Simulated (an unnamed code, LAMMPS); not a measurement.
# Which site? a vacancy of Al in glassy 62P2O5-14Al2O3-24BaO (mol %) (160 atoms)

Aim: make a vacancy of Al at several sites of glassy 62P2O5-14Al2O3-24BaO (mol %) (160 atoms), relax each, and compare their energies.

Method: Kohn-Sham DFT, PBEsol, PAW (set soft_1), plane waves, in the unnamed code.

### Step 1. Set-up

The cell holds 160 atoms: 36 P, 8 Al, 7 Ba and 109 O. Cell: a = 13.273 Å, b = 13.273 Å, c = 13.273 Å, α = 90.0°, β = 90.0°, γ = 90.0°. 160 atoms (36 P, 8 Al, 7 Ba, 109 O) placed at random at 2.92 g/cm³, melted at 4000 K for 10 ps at fixed volume with the Morse and Coulomb pair potential with partial charges (Pedone, Malavasi, Menziani, Cormack and Segre, J. Phys. Chem. B 110, 11780 (2006)). Quenched from 4000 K to 300 K at 300 K/ps and fixed volume, held 10 ps at zero pressure.

Limits known from the start: The quench rate of 300 K/ps is many orders above laboratory rates, so the cell is likely richer in defects and strain than a real sample. The starting topology of bonds comes from the classical model, and needn't be the one that DFT or experiment would give. The Brillouin zone is sampled at Γ only, in a cell whose shortest periodic width is 13 Å. Spin–orbit coupling is left out, which matters for the levels of the heavy elements.

### Step 2. Single point at the start

A single point comes first, to see the forces before anything moves.

The input, input.yaml:

```yaml
crystal:
  lattice:
    - [13.27293, 0.0, 0.0]
    - [0.0, 13.27293, 0.0]
    - [0.0, 0.0, 13.27293]
  atoms:
    - { symbol: P, position: [0.94962, 0.7599, 0.17706] }
    - { symbol: P, position: [0.51028, 0.31651, 0.22165] }
    - { symbol: P, position: [0.03842, 0.8211, 0.73384] }
    - { symbol: P, position: [0.85878, 0.61622, 0.88968] }
    - { symbol: P, position: [0.87524, 0.23864, 0.46876] }
    - { symbol: P, position: [0.93121, 0.00867, 0.45667] }
    - { symbol: P, position: [0.7556, 0.43794, 0.99458] }
    - { symbol: P, position: [0.713, 0.92198, 0.49734] }
    - { symbol: P, position: [0.48362, 0.97304, 0.02801] }
    - { symbol: P, position: [0.37828, 0.36453, 0.62108] }
    - { symbol: P, position: [0.61051, 0.13412, 0.72861] }
    - { symbol: P, position: [0.77046, 0.06538, 0.04992] }
    - { symbol: P, position: [0.44622, 0.25212, 0.42876] }
    - { symbol: P, position: [0.57807, 0.71114, 0.23644] }
    - { symbol: P, position: [0.69185, 0.16436, 0.23165] }
    - { symbol: P, position: [0.22627, 0.86367, 0.19039] }
    - { symbol: P, position: [0.24242, 0.12508, 0.71822] }
    - { symbol: P, position: [0.04541, 0.74695, 0.95978] }
    - { symbol: P, position: [0.28234, 0.51824, 0.20657] }
    - { symbol: P, position: [0.4256, 0.0134, 0.65972] }
    - { symbol: P, position: [0.73212, 0.84647, 0.12983] }
    - { symbol: P, position: [0.13126, 0.19037, 0.18906] }
    - { symbol: P, position: [0.29372, 0.27447, 0.8904] }
    - { symbol: P, position: [0.04064, 0.97969, 0.25136] }
    - { symbol: P, position: [0.66088, 0.27402, 0.54127] }
    - { symbol: P, position: [0.15782, 0.53192, 0.39972] }
    - { symbol: P, position: [0.08907, 0.38008, 0.93683] }
    - { symbol: P, position: [0.22592, 0.16523, 0.48586] }
    - { symbol: P, position: [0.20018, 0.93144, 0.97638] }
    - { symbol: P, position: [0.41197, 0.84384, 0.32486] }
    - { symbol: P, position: [0.01794, 0.05143, 0.77379] }
    - { symbol: P, position: [0.50408, 0.66792, 0.80238] }
    [... 122 atom lines left out ...]
    - { symbol: O, position: [0.85166, 0.96242, 0.81364] }
    - { symbol: O, position: [0.13175, 0.67084, 0.98519] }
    - { symbol: O, position: [0.32849, 0.04728, 0.71218] }
    - { symbol: O, position: [0.08094, 0.19238, 0.08661] }
    - { symbol: O, position: [0.33843, 0.21843, 0.97903] }
    - { symbol: O, position: [0.60479, 0.6028, 0.77484] }
kpoints:
  mp_grid: { grid: [1, 1, 1] }
hamiltonian:
  xc: pbesol
  pseudopotentials: { kind: paw, paw: { folder: soft_1 }, xc_functional: pbe }
scf:
  occupations: { method: fixed }
output:
  forces: true
```

Run with:

```bash
$ dft run input.yaml --threads 4 --pin off --max-ram 15872MiB --backend cpu --events-out ev --progress --plain --runs-dir out
```

Numbers of over 12 decimals in the logs are rounded to 6 here.

What it wrote:

```text
[...]
Pseudopotentials: kind: paw
Pseudopotential: P, paw, valence charge 5, recommended cutoff 420 eV (normal), soft_1/P.paw
Pseudopotential: Al, paw, valence charge 3, recommended cutoff 420 eV (normal), soft_1/Al.paw
Pseudopotential: Ba, paw, valence charge 10, recommended cutoff 420 eV (normal), soft_1/Ba.paw
Pseudopotential: O, paw, valence charge 6, recommended cutoff 420 eV (normal), soft_1/O.paw
[... 3 lines on functional and potentials left out ...]
Crystal: 160 atoms, lattice volume = 2338.301 Å³
Basis set: ecut = 420 eV, 45769 PW (Γ), exchange–correlation on 180×180×180 points (8 copies of the dense FFT grid, shifted against one another)
Bands: 624, of which v1, the nominal top of the filled ones, is band 464 counted from 1 (463 counted from 0)
Symmetry: 1 space group operations
Space group: P1 (ITA 1), of the structure as read, at distance tolerance 1.3e-4 Å
k-points: 1
[... 13 lines on functional and potentials left out ...]
Initial density: superposition of atomic densities (chi_scale 0.1, normalization cell, long waves 97 % of neutral atoms (reshape's long-wave potential 1.97 eV rms, cloud 2.81 Å wide))
Initial wavefunctions: pseudopotential atomic-orbital guess
[...]
SCF iter   1: F=—  HF=-133168.937447 eV  |F-HF|=—  |Δ(HF+E_count)|=         —  Δρ=1.04e-1  dr2=2.79e2  ethr=3.10e-3  ⟨swp⟩=8.0  Hψ=2226  notcnv=0  defer=158
preconditioner: auto → Resta (q_TF=auto, 2.339 Å⁻¹)  ε∞=3.0  [insulator: Δε(μ)=2.487 eV  Ē_g=16.551 eV  n_scr=484 (ndim 8)  ℏωp=23.2 eV  f_vac=0.090  ε∞_Penn≈3.0]
SCF iter   2: F=—  HF=-133092.617867 eV  |F-HF|=—  |Δ(HF+E_count)|=    7.63e1  Δρ=4.13e-2  dr2=3.39e1  ethr=3.10e-3  ⟨swp⟩=5.0  Hψ=1276  notcnv=0  defer=157
SCF iter   3: F=—  HF=-133083.981767 eV  |F-HF|=—  |Δ(HF+E_count)|=    8.64e0  Δρ=1.73e-2  dr2=8.65e0  ethr=3.10e-3  ⟨swp⟩=7.0  Hψ=1148  notcnv=0  defer=145
automatic band count: iteration 3 solves 611 bands in place of 624: the levels show a gap, and the empty bands left out lie too high to hold charge; the band table lists the bands solved (type scf.n_extra_bands for more)
SCF iter   4: F=—  HF=-133081.892535 eV  |F-HF|=—  |Δ(HF+E_count)|=    2.09e0  Δρ=8.13e-3  dr2=1.27e0  ethr=9.32e-4  ⟨swp⟩=4.0  Hψ=968  notcnv=0  defer=145
SCF iter   5: F=—  HF=-133081.755020 eV  |F-HF|=—  |Δ(HF+E_count)|=   1.38e-1  Δρ=2.58e-3  dr2=1.85e-1  ethr=1.37e-4  ⟨swp⟩=3.0  Hψ=962  notcnv=0  defer=145
[...]
SCF iter  13: F=—  HF=-133081.845335 eV  |F-HF|=—  |Δ(HF+E_count)|=   1.02e-6  Δρ=3.20e-6  dr2=2.49e-7  ethr=1.12e-10  ⟨swp⟩=3.0  Hψ=909  notcnv=0  defer=145
SCF iter  14: F=-133081.845335 eV  HF=-133081.845335 eV  |F-HF|=2.19e-8  |Δ(HF+E_count)|=   7.43e-8  Δρ=1.33e-6  dr2=3.80e-8  ethr=1.08e-11  ⟨swp⟩=6.0  Hψ=2072  notcnv=0
SCF 1 converged in 14 iterations: F = -133081.845335 eV  dr2 = 3.80e-8
[...]
SCF converged after 14 iterations
Free energy (F): -133081.845335 eV
Harris-Foulkes:  -133081.845335 eV  (|F-HF|=2.19e-8)
Internal energy: -133081.845335 eV  (E = F + TS)
E sigma→0 (E₀):  -133081.845335 eV
Fermi energy:    5.045574 eV
--- Per-component energies (eV) ---
[...]
Σ components = -133081.845335   (vs F -133081.845335, Δ=0.00e0)
--- Forces (eV/Å), atoms counted from 1 ---
  atom   1  P      0.76621592    -1.00233542     2.10622135
  atom   2  P     -0.28652503    -4.46055977    -0.93871276
  atom   3  P     -0.57241749    -1.48459712    -1.90215034
  atom   4  P     -1.30717389     0.10697121     0.60071838
[...]
atom 160  O      0.22089937     1.23042686    -0.75103281
  max |Σ_I F_I| component: 5.14e-5 eV/Å
```

It took 64 s on 4 threads of Arm Neoverse V1, shared host; peak memory 3.4 GiB.

In the SCF lines HF is the Harris–Foulkes energy and dr2 the Hartree energy of the density residual, in eV; the loop may stop once dr2 is under the threshold and the program's other checks hold. Hψ counts applications of the Hamiltonian.

The r.m.s. force at the start is 1.5 eV/Å.

### Step 3. Relaxation

The atoms are relaxed in the fixed cell, aiming at the force tolerance of the input.

The input, input.yaml:

```yaml
crystal:
  lattice:
    - [13.27293, 0.0, 0.0]
    - [0.0, 13.27293, 0.0]
    - [0.0, 0.0, 13.27293]
  atoms:
    [... the 160 atom lines of step 2 ...]
kpoints:
  mp_grid: { grid: [1, 1, 1] }
hamiltonian:
  xc: pbesol
  pseudopotentials: { kind: paw, paw: { folder: soft_1 }, xc_functional: pbe }
scf:
  occupations: { method: fixed }
output:
  forces: true
relax:
  f_tol: 0.05
  max_steps: 120
```

What it wrote:

```text
[...]
Crystal: 160 atoms, lattice volume = 2338.301 Å³
Basis set: ecut = 420 eV, 45769 PW (Γ), exchange–correlation on 180×180×180 points (8 copies of the dense FFT grid, shifted against one another)
Bands: 624, of which v1, the nominal top of the filled ones, is band 464 counted from 1 (463 counted from 0)
Symmetry: 1 space group operations
[...]
k-points: 1
[...]
SCF iter   1: F=—  HF=-133168.937462 eV  |F-HF|=—  |Δ(HF+E_count)|=         —  Δρ=1.04e-1  dr2=2.79e2  ethr=3.10e-3  ⟨swp⟩=8.0  Hψ=2226  notcnv=0  defer=158
[...]
SCF iter   5: F=—  HF=-133081.755016 eV  |F-HF|=—  |Δ(HF+E_count)|=   1.38e-1  Δρ=2.58e-3  dr2=1.85e-1  ethr=1.37e-4  ⟨swp⟩=3.0  Hψ=962  notcnv=0  defer=145
[...]
SCF iter  10: F=—  HF=-133081.845299 eV  |F-HF|=—  |Δ(HF+E_count)|=   1.65e-4  Δρ=2.82e-5  dr2=2.36e-5  ethr=3.19e-8  ⟨swp⟩=3.0  Hψ=888  notcnv=0  defer=145
SCF iter  11: F=-133081.845332 eV  HF=-133081.845331 eV  |F-HF|=5.12e-7  |Δ(HF+E_count)|=   3.25e-5  Δρ=1.77e-5  dr2=6.76e-6  ethr=2.54e-9  ⟨swp⟩=5.0  Hψ=1782  notcnv=0
SCF 1 converged in 11 iterations: F = -133081.845332 eV  dr2 = 6.76e-6
[...]
relax step   1: F+E_penalty+E_count = -133081.84533159 eV  Δ(F+E_penalty+E_count) = +0.000e0 eV  max|allowed force component| = 6.354e0 eV/Å  Δτ_max = 0.0000 Å  (11 SCF iters, dr2 threshold 6.25e-5 eV, accepted)
[... from here on, the SCF cycles and remarks between the steps are left out ...]
relax step   2: F+E_penalty+E_count = -133088.18831614 eV  Δ(F+E_penalty+E_count) = -6.343e0 eV  max|allowed force component| = 4.780e0 eV/Å  Δτ_max = 0.1965 Å  (6 SCF iters, dr2 threshold 1.00e-4 eV, accepted)
relax step   3: F+E_penalty+E_count = -133095.31159487 eV  Δ(F+E_penalty+E_count) = -7.123e0 eV  max|allowed force component| = 1.453e0 eV/Å  Δτ_max = 0.1949 Å  (8 SCF iters, dr2 threshold 1.00e-4 eV, accepted)
relax step   4: F+E_penalty+E_count = -133097.46524101 eV  Δ(F+E_penalty+E_count) = -2.154e0 eV  max|allowed force component| = 7.723e-1 eV/Å  Δτ_max = 0.1945 Å  (7 SCF iters, dr2 threshold 1.00e-4 eV, accepted)
relax step   5: F+E_penalty+E_count = -133098.75379595 eV  Δ(F+E_penalty+E_count) = -1.289e0 eV  max|allowed force component| = 1.003e0 eV/Å  Δτ_max = 0.1932 Å  (8 SCF iters, dr2 threshold 5.51e-5 eV, accepted)
relax step   6: F+E_penalty+E_count = -133099.57072786 eV  Δ(F+E_penalty+E_count) = -8.169e-1 eV  max|allowed force component| = 7.528e-1 eV/Å  Δτ_max = 0.1934 Å  (7 SCF iters, dr2 threshold 1.00e-4 eV, accepted)
relax step   7: F+E_penalty+E_count = -133100.09495969 eV  Δ(F+E_penalty+E_count) = -5.242e-1 eV  max|allowed force component| = 3.822e-1 eV/Å  Δτ_max = 0.2000 Å  (7 SCF iters, dr2 threshold 1.00e-4 eV, accepted)
relax step   8: F+E_penalty+E_count = -133100.45596123 eV  Δ(F+E_penalty+E_count) = -3.610e-1 eV  max|allowed force component| = 6.490e-1 eV/Å  Δτ_max = 0.1758 Å  (7 SCF iters, dr2 threshold 3.77e-5 eV, accepted)
relax step   9: F+E_penalty+E_count = -133100.90219608 eV  Δ(F+E_penalty+E_count) = -4.462e-1 eV  max|allowed force component| = 4.023e-1 eV/Å  Δτ_max = 0.2000 Å  (7 SCF iters, dr2 threshold 1.00e-4 eV, accepted)
relax step  10: F+E_penalty+E_count = -133101.39748303 eV  Δ(F+E_penalty+E_count) = -4.953e-1 eV  max|allowed force component| = 6.682e-1 eV/Å  Δτ_max = 0.1945 Å  (7 SCF iters, dr2 threshold 6.22e-5 eV, accepted)
relax step  11: F+E_penalty+E_count = -133102.04473703 eV  Δ(F+E_penalty+E_count) = -6.473e-1 eV  max|allowed force component| = 7.381e-1 eV/Å  Δτ_max = 0.1979 Å  (7 SCF iters, dr2 threshold 1.00e-4 eV, accepted)
relax step  12: F+E_penalty+E_count = -133102.43529298 eV  Δ(F+E_penalty+E_count) = -3.906e-1 eV  max|allowed force component| = 1.074e0 eV/Å  Δτ_max = 0.1986 Å  (6 SCF iters, dr2 threshold 1.00e-4 eV, accepted)
relax step  13: F+E_penalty+E_count = -133102.91721807 eV  Δ(F+E_penalty+E_count) = -4.819e-1 eV  max|allowed force component| = 4.926e-1 eV/Å  Δτ_max = 0.2000 Å  (6 SCF iters, dr2 threshold 1.00e-4 eV, accepted)
relax step  14: F+E_penalty+E_count = -133103.09796201 eV  Δ(F+E_penalty+E_count) = -1.807e-1 eV  max|allowed force component| = 9.206e-1 eV/Å  Δτ_max = 0.1937 Å  (8 SCF iters, dr2 threshold 5.10e-5 eV, accepted)
relax step  15: F+E_penalty+E_count = -133103.33044574 eV  Δ(F+E_penalty+E_count) = -2.325e-1 eV  max|allowed force component| = 5.284e-1 eV/Å  Δτ_max = 0.1952 Å  (6 SCF iters, dr2 threshold 1.00e-4 eV, accepted)
relax step  16: F+E_penalty+E_count = -133103.71048337 eV  Δ(F+E_penalty+E_count) = -3.800e-1 eV  max|allowed force component| = 2.537e-1 eV/Å  Δτ_max = 0.2000 Å  (8 SCF iters, dr2 threshold 9.20e-5 eV, accepted)
relax step  17: F+E_penalty+E_count = -133103.81496127 eV  Δ(F+E_penalty+E_count) = -1.045e-1 eV  max|allowed force component| = 4.063e-1 eV/Å  Δτ_max = 0.0775 Å  (7 SCF iters, dr2 threshold 1.48e-5 eV, accepted)
relax step  18: F+E_penalty+E_count = -133103.89350720 eV  Δ(F+E_penalty+E_count) = -7.855e-2 eV  max|allowed force component| = 4.826e-1 eV/Å  Δτ_max = 0.0831 Å  (6 SCF iters, dr2 threshold 3.80e-5 eV, accepted)
relax step  19: F+E_penalty+E_count = -133103.97909648 eV  Δ(F+E_penalty+E_count) = -8.559e-2 eV  max|allowed force component| = 3.903e-1 eV/Å  Δτ_max = 0.0973 Å  (6 SCF iters, dr2 threshold 1.00e-4 eV, accepted)
relax step  20: F+E_penalty+E_count = -133104.03515126 eV  Δ(F+E_penalty+E_count) = -5.605e-2 eV  max|allowed force component| = 2.933e-1 eV/Å  Δτ_max = 0.0627 Å  (6 SCF iters, dr2 threshold 9.97e-5 eV, accepted)
relax step  21: F+E_penalty+E_count = -133104.07190936 eV  Δ(F+E_penalty+E_count) = -3.676e-2 eV  max|allowed force component| = 3.606e-1 eV/Å  Δτ_max = 0.0979 Å  (6 SCF iters, dr2 threshold 4.86e-5 eV, accepted)
relax step  22: F+E_penalty+E_count = -133104.05936361 eV  Δ(F+E_penalty+E_count) = +1.255e-2 eV  max|allowed force component| = 4.563e-1 eV/Å  Δτ_max = 0.2000 Å  (7 SCF iters, dr2 threshold 7.34e-5 eV, rejected (line search))
relax step  23: F+E_penalty+E_count = -133104.13299056 eV  Δ(F+E_penalty+E_count) = -6.108e-2 eV  max|allowed force component| = 3.498e-1 eV/Å  Δτ_max = 0.0779 Å  (10 SCF iters, accepted)
relax step  24: F+E_penalty+E_count = -133104.17202758 eV  Δ(F+E_penalty+E_count) = -3.904e-2 eV  max|allowed force component| = 2.132e-1 eV/Å  Δτ_max = 0.1000 Å  (6 SCF iters, dr2 threshold 1.00e-4 eV, accepted)
relax step  25: F+E_penalty+E_count = -133104.19354503 eV  Δ(F+E_penalty+E_count) = -2.152e-2 eV  max|allowed force component| = 1.618e-1 eV/Å  Δτ_max = 0.0382 Å  (6 SCF iters, dr2 threshold 1.69e-5 eV, accepted)
relax step  26: F+E_penalty+E_count = -133104.21201463 eV  Δ(F+E_penalty+E_count) = -1.847e-2 eV  max|allowed force component| = 9.701e-2 eV/Å  Δτ_max = 0.0426 Å  (6 SCF iters, dr2 threshold 9.71e-6 eV, accepted)
relax step  27: F+E_penalty+E_count = -133104.22577709 eV  Δ(F+E_penalty+E_count) = -1.376e-2 eV  max|allowed force component| = 1.324e-1 eV/Å  Δτ_max = 0.0516 Å  (7 SCF iters, dr2 threshold 3.39e-6 eV, accepted)
relax step  28: F+E_penalty+E_count = -133104.23858889 eV  Δ(F+E_penalty+E_count) = -1.281e-2 eV  max|allowed force component| = 1.133e-1 eV/Å  Δτ_max = 0.0425 Å  (7 SCF iters, dr2 threshold 6.31e-6 eV, accepted)
relax step  29: F+E_penalty+E_count = -133104.24865684 eV  Δ(F+E_penalty+E_count) = -1.007e-2 eV  max|allowed force component| = 8.356e-2 eV/Å  Δτ_max = 0.0329 Å  (6 SCF iters, dr2 threshold 9.41e-6 eV, accepted)
relax step  30: F+E_penalty+E_count = -133104.09556023 eV  Δ(F+E_penalty+E_count) = +1.531e-1 eV  max|allowed force component| = 5.083e-1 eV/Å  Δτ_max = 0.2000 Å  (9 SCF iters, dr2 threshold 3.79e-6 eV, rejected (line search))
relax step  31: F+E_penalty+E_count = -133104.26934479 eV  Δ(F+E_penalty+E_count) = -2.069e-2 eV  max|allowed force component| = 7.346e-2 eV/Å  Δτ_max = 0.0547 Å  (11 SCF iters, accepted)
relax step  32: F+E_penalty+E_count = -133104.27262034 eV  Δ(F+E_penalty+E_count) = -3.276e-3 eV  max|allowed force component| = 6.081e-2 eV/Å  Δτ_max = 0.0352 Å  (7 SCF iters, dr2 threshold 2.93e-6 eV, accepted)
relax step  33: F+E_penalty+E_count = -133104.27662721 eV  Δ(F+E_penalty+E_count) = -4.007e-3 eV  max|allowed force component| = 5.127e-2 eV/Å  Δτ_max = 0.0188 Å  (6 SCF iters, dr2 threshold 2.53e-6 eV, accepted)
relax step  34: F+E_penalty+E_count = -133104.28035013 eV  Δ(F+E_penalty+E_count) = -3.723e-3 eV  max|allowed force component| = 4.002e-2 eV/Å  Δτ_max = 0.0328 Å  (9 SCF iters, accepted)
SCF converged after 9 iterations
Free energy (F): -133104.280350 eV
[...]
Internal energy: -133104.280350 eV  (E = F + TS)
E sigma→0 (E₀):  -133104.280350 eV
Fermi energy:    3.602579 eV
[...]
Σ components = -133104.280350   (vs F -133104.280350, Δ=0.00e0)
--- Forces (eV/Å), atoms counted from 1 ---
  atom   1  P      0.01852074     0.00033429    -0.03846288
  atom   2  P     -0.01193425     0.00246668    -0.01388671
  atom   3  P     -0.02967017    -0.00917858    -0.02063261
  atom   4  P     -0.01456481     0.00614269     0.03976210
[...]
atom 160  O      0.01315567     0.00625483    -0.00287311
  max |Σ_I F_I| component: 5.24e-5 eV/Å
--- Relaxed structure (34 steps of the walk, 32 accepted, 0 SCFs on fresh bases) ---
  F+E_penalty+E_count = -133104.28035013 eV   max|allowed force component| = 4.002e-2 eV/Å
  atoms:
    - { symbol: P, position: [0.921390, 0.791498, 0.143340] }
    - { symbol: P, position: [0.495185, 0.303903, 0.210146] }
    - { symbol: P, position: [0.027179, 0.823378, 0.726311] }
    - { symbol: P, position: [0.858311, 0.612003, 0.893602] }
[...]
- { symbol: O, position: [0.612156, 0.642187, 0.811517] }
```

Run time: 21 min. Hardware: 4 threads; peak memory 3.4 GiB.

The relaxation converged after 34 steps, 22.4 eV below its start, with a largest force component of 0.040 eV/Å.

(Part 1 of 3 ends here.)

[Logs are printed without paths, hosts, clocks, repeated set-up lines and the standing remarks that a program may print on its own settings, such as how far it seeks lower states.]

[Hosts, paths, dates, database ids (printed as entryN), source tags and the programs' standing remarks are cut or masked in the printed files.]
